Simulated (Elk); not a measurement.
# Dielectric function and optical constants of K2S, part 2 of 2

Wanted: where K2S starts to absorb, how strongly, and its refractive index.

Elk 11.2.3 (patched build); DFT, PBE, all-electron APW+lo, Dirac cores, scalar-relativistic bands, independent-particle optical response without local fields.

So far. Step 2 (Ground state): There is a gap, 2.40 eV on this mesh (points off the mesh can give less), so no carriers' term is needed.

## (3) Independent particles

The spectrum is a sum over vertical transitions between filled and empty bands at the fixed density, so many empty bands are needed.

This step: DFT, PBE, all-electron APW+lo, Dirac cores, scalar-relativistic bands, independent-particle optical response without local fields (Elk 11.2.3 (patched build)).

elk.in reads:

```
tasks
  121

optcomp
  1 1

xctype
  20

nempty
  14

lorbcnd
  .true.

rgkmax
  7.0

swidth
  0.0036749

wplot
  400 100 0
  0.0 0.80849

sppath
  './'

avec
  0.000000000000 6.983482893555 6.983482893555
  6.983482893555 0.000000000000 6.983482893555
  6.983482893555 6.983482893555 0.000000000000

atoms
  2
  'K.in'
  2
  0.750000000000 0.750000000000 0.750000000000   0.000 0.000 0.000
  0.250000000000 0.250000000000 0.250000000000   0.000 0.000 0.000
  'S.in'
  1
  0.000000000000 0.000000000000 0.000000000000   0.000 0.000 0.000

ngridk
  8 8 8
```

The run is started by

```sh
OMP_NUM_THREADS=4 elk
```

The program printed:

```text
┌─────────────────────────────────┐
│ Elk code version 11.2.3 started │
└─────────────────────────────────┘

Info(readinput): the functional depends on the density's gradient
 muffin-tin radial points multiplied by    2.00000
 (not where nrmtscf is given)

┌────────────────────┐
│ Current task : 121 │
└────────────────────┘

Info(dielectric):
 dielectric tensor written to EPSILON_ij.OUT
 optical conductivity written to SIGMA_ij.OUT
 for components
  i = 1, j = 1

┌──────────────────┐
│ Elk code stopped │
└──────────────────┘
```

The job ended after 1.2 s (4 threads of Arm Neoverse V2, shared host; peak memory 0.05 GiB; 4.9 s of CPU time).

This step gave:

```
electronic dielectric constant ε∞, mean over x, y and z (by symmetry where fewer were run) : 3.396
main peak of Im epsilon, first axis                                                        : 5.563 eV
centre of weight of the strongest loss peak in the window                                  : 9.957 eV
```

The Im ε, E ∥ x has structure finer than the step of the table below, so its rows give means over 0.5 eV, whole bins alone (the curve runs from 0 to 21.9 eV). Peaks (eV: height): 4.29: 4.50, 5.56: 5.40, 8.58: 3.60, 12.93: 0.974, 18.10: 1.52, 21.07: 1.85.

Values under the direct gap are tails of Lorentzian lines. Table of Im ε, E ∥ x by photon energy; means over each step:

photon energy (eV), Im ε, E ∥ x and a bar:
```
      0.5       0.01 
      1.0       0.02 
      1.5       0.04 
      2.0       0.07 
      2.5       0.25 ##
      3.0       0.98 ######
      3.5       1.78 ###########
      4.0       3.25 #####################
      4.5       2.67 #################
      5.0       1.09 #######
      5.5       4.67 ##############################
      6.0       4.45 #############################
      6.5       2.84 ##################
      7.0       1.44 #########
      7.5       1.84 ############
      8.0       2.13 ##############
      8.5       3.10 ####################
      9.0       2.06 #############
      9.5       0.78 #####
     10.0       0.61 ####
     10.5       0.45 ###
     11.0       0.33 ##
     11.5       0.43 ###
     12.0       0.80 #####
     12.5       0.87 ######
     13.0       0.85 #####
     13.5       0.71 #####
     14.0       0.50 ###
     14.5       0.31 ##
     15.0       0.33 ##
     15.5       0.25 ##
     16.0       0.21 #
     16.5       0.44 ###
     17.0       0.40 ##
     17.5       0.30 ##
     18.0       1.22 ########
     18.5       1.34 #########
     19.0       1.01 ######
     19.5       0.80 #####
     20.0       1.39 #########
     20.5       1.32 ########
     21.0       1.66 ###########
     21.5       1.00 ######
```

The Re ε, E ∥ x by photon energy:

photon energy (eV), Re ε, E ∥ x and a bar from the least value:
```
      0.0       3.40 #####################
      0.5       3.42 #####################
      1.0       3.49 #####################
      1.5       3.62 ######################
      2.0       3.85 #######################
      2.5       4.36 ##########################
      3.0       4.39 ##########################
      3.5       5.13 ##############################
      4.0       4.40 ##########################
      4.5       1.47 ###########
      5.0       3.82 #######################
      5.5       4.15 #########################
      6.0       1.01 #########
      6.5      -0.18 ##
      7.0       0.72 #######
      7.5       1.35 ##########
      8.0       1.38 ###########
      8.5       1.10 #########
      9.0      -0.64 
      9.5      -0.25 ##
     10.0       0.25 #####
     10.5       0.54 ######
     11.0       0.65 #######
     11.5       1.18 #########
     12.0       1.19 ##########
     12.5       0.96 ########
     13.0       0.70 #######
     13.5       0.74 #######
     14.0       0.61 ######
     14.5       0.82 ########
     15.0       0.98 ########
     15.5       1.05 #########
     16.0       1.24 ##########
     16.5       1.47 ###########
     17.0       1.24 ##########
     17.5       1.75 ############
     18.0       1.98 ##############
     18.5       1.43 ###########
     19.0       0.86 ########
     19.5       1.32 ##########
     20.0       1.37 ##########
     20.5       0.87 ########
     21.0       0.86 ########
     21.5       0.13 ####
```

The reflectivity at normal incidence, E ∥ x has structure finer than the step of the table below, so its rows give means over 0.5 eV, whole bins alone (the curve runs from 0 to 21.9 eV). Peaks (eV: height): 4.29: 22.0, 6.44: 25.9, 9.19: 40.6, 12.98: 5.58, 18.59: 7.57, 21.34: 17.8.

The reflectivity at normal incidence, E ∥ x by photon energy; means over each step:

photon energy (eV), reflectivity at normal incidence, E ∥ x (%) and a bar:
```
      0.5        8.9 ########
      1.0        9.2 ########
      1.5        9.7 #########
      2.0       10.6 #########
      2.5       12.4 ###########
      3.0       14.0 #############
      3.5       15.9 ##############
      4.0       19.0 #################
      4.5       14.1 #############
      5.0       11.5 ##########
      5.5       23.8 ######################
      6.0       25.3 #######################
      6.5       23.5 ######################
      7.0       11.2 ##########
      7.5        9.8 #########
      8.0       11.7 ##########
      8.5       20.3 ##################
      9.0       32.6 ##############################
      9.5       27.1 #########################
     10.0       11.3 ##########
     10.5        5.3 #####
     11.0        1.9 #
     11.5        1.2 #
     12.0        3.1 ###
     12.5        4.0 ###
     13.0        4.7 ####
     13.5        3.9 ###
     14.0        3.1 ###
     14.5        0.9 
     15.0        0.7 
     15.5        0.4 
     16.0        0.5 
     16.5        1.6 #
     17.0        1.2 #
     17.5        2.4 ##
     18.0        6.5 ######
     18.5        6.7 ######
     19.0        5.1 ####
     19.5        3.2 ###
     20.0        7.0 ######
     20.5        7.3 ######
     21.0       11.5 ##########
     21.5       13.0 ############
```

The loss function −Im 1/ε at q → 0, E ∥ x has structure finer than the step of the table below, so its rows give means over 0.5 eV, whole bins alone (the curve runs from 0 to 21.9 eV). Peaks (eV: height): 4.57: 0.322, 6.93: 0.729, 9.79: 1.68, 10.29: 1.57, 13.92: 0.858, 18.98: 0.592, 21.56: 1.14.

Values under the direct gap are tails of Lorentzian lines. The loss function −Im 1/ε at q → 0, E ∥ x by energy loss; means over each step:

| energy loss (eV) | loss function −Im 1/ε at q → 0, E ∥ x |
| --- | --- |
| 0.5 | 7.5e-4 |
| 1.0 | 0.00159 |
| 1.5 | 0.00267 |
| 2.0 | 0.00450 |
| 2.5 | 0.0129 |
| 3.0 | 0.0441 |
| 3.5 | 0.0679 |
| 4.0 | 0.106 |
| 4.5 | 0.247 |
| 5.0 | 0.0724 |
| 5.5 | 0.115 |
| 6.0 | 0.217 |
| 6.5 | 0.363 |
| 7.0 | 0.537 |
| 7.5 | 0.347 |
| 8.0 | 0.334 |
| 8.5 | 0.288 |
| 9.0 | 0.420 |
| 9.5 | 1.16 |
| 10.0 | 1.45 |
| 10.5 | 1.09 |
| 11.0 | 0.579 |
| 11.5 | 0.284 |
| 12.0 | 0.403 |
| 12.5 | 0.531 |
| 13.0 | 0.650 |
| 13.5 | 0.694 |
| 14.0 | 0.742 |
| 14.5 | 0.402 |
| 15.0 | 0.312 |
| 15.5 | 0.226 |
| 16.0 | 0.137 |
| 16.5 | 0.194 |
| 17.0 | 0.220 |
| 17.5 | 0.0914 |
| 18.0 | 0.241 |
| 18.5 | 0.388 |
| 19.0 | 0.533 |
| 19.5 | 0.343 |
| 20.0 | 0.383 |
| 20.5 | 0.498 |
| 21.0 | 0.492 |
| 21.5 | 0.958 |

The refractive index n and extinction k by photon energy:

| photon energy (eV) | n | k |
| --- | --- | --- |
| 0 | 1.84 | 0 |
| 1 | 1.87 | 0.00514 |
| 2 | 1.96 | 0.0166 |
| 3 | 2.12 | 0.295 |
| 4 | 2.27 | 0.863 |
| 5 | 1.97 | 0.227 |
| 6 | 1.65 | 1.31 |
| 7 | 1.02 | 0.573 |
| 8 | 1.37 | 0.705 |
| 9 | 0.911 | 1.21 |
| 10 | 0.683 | 0.460 |
| 11 | 0.831 | 0.197 |
| 12 | 1.15 | 0.348 |
| 13 | 0.964 | 0.475 |
| 14 | 0.833 | 0.291 |
| 15 | 1.01 | 0.187 |
| 16 | 1.12 | 0.0920 |
| 17 | 1.13 | 0.174 |
| 18 | 1.48 | 0.464 |
| 19 | 1.03 | 0.451 |
| 20 | 1.30 | 0.565 |
| 21 | 1.18 | 0.735 |

Optical constants at common wavelengths, from n + ik = √ε:

| wavelength (nm) | n | k | R (%) | 1/α |
| --- | --- | --- | --- | --- |
| 1550 | 1.86 | 0.004 | 9.0 | 31 µm |
| 1064 | 1.88 | 0.006 | 9.3 | 14 µm |
| 633 | 1.96 | 0.016 | 10.5 | 3.2 µm |
| 532 | 2.03 | 0.030 | 11.6 | 1.4 µm |
| 450 | 2.18 | 0.109 | 13.8 | 327 nm |
| 308 | 2.21 | 0.884 | 20.2 | 28 nm |
| 248 | 1.97 | 0.227 | 11.1 | 87 nm |

Below the direct gap, k and the depth come from the tails of the Lorentzian lines, not from transitions.

Rows near the edge hang on the gap, which this functional as a rule makes too small, and phonon-assisted absorption is left out.

## (4) Results

```yaml
electronic_dielectric_constant_eps_infinity_mean_over_x_y_and_z_by_symmetry_where_fewer_were_run_independent_particles: 3.40
main_peak_of_im_epsilon_first_axis: 5.56 eV
centre_of_weight_of_the_strongest_loss_peak_in_the_window_first_axis: 9.96 eV
```

What this shows: At this level (PBE, independent particles) K2S has ε∞ = 3.40 and n = 1.86 at 1550 nm, and Im ε peaks at 5.6 eV. On the mesh the gap is 2.40 eV and the least direct gap 2.60 eV, so on this mesh the band edges lie at different points. Distinct maxima of Im ε, read by a parabola through the highest points, lie at 4.01 eV (4.0), 4.29 eV (4.5), 5.56 eV (5.4) and 8.59 eV (3.6). Excitons and phonon-assisted transitions are missing, and so are local fields; PBE gaps are as a rule too small, which pulls the onset down and ε∞ up. The sum runs over mesh points, so small or evenly spaced maxima can still be ripples of the mesh.

[Machine, clock and banner lines and Python warnings are left out of the logs.]

[Logs are printed without paths, hosts, clocks, repeated set-up lines and the standing remarks that a program may print on its own settings, such as how far it seeks lower states.]

[Hosts, paths, dates, database ids (printed as entryN), source tags and the programs' standing remarks are cut or masked in the printed files.]
